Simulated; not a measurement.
# From spin parameters to the magnetic ion

A crystal has the composition NaMCl3, where M is a 3d element. A calculation (PBE+U, spin-orbit coupling in second variation) gives:

| Item | Value |
| --- | --- |
| S | 5/2 |
| g, averaged over the cell's ions | 2.0026 (mean; the three values lie within 0.0002) |
| D, with anisotropic exchange | -449 MHz |
| moment in its sphere | 4.48 μB |

Q: Name the magnetic ion and its oxidation state.

The crystal is NaMnCl3, space group R-3. The spin sits on Mn, with 6 Cl at 2.52 to 2.59 Å round it. With the usual charges of the other elements M must be +2. The high-spin ion of that charge with S = 5/2 in this row is Mn²⁺ high-spin d⁵. Low-spin ions are left aside. The shift from the free-electron value is small, as for a half-filled shell without orbital momentum.

Run time: 2.1 min on 2 threads of Arm Neoverse V1, shared host (SCF, magnetic anisotropy and fields at the nuclei, PBE+U, spin-polarised, NaMnCl3, 10 atoms, k-mesh 4×4×4, cutoff 420 eV).

[Hosts, paths, dates, database ids (printed as entryN), source tags and the programs' standing remarks are cut or masked in the printed files.]
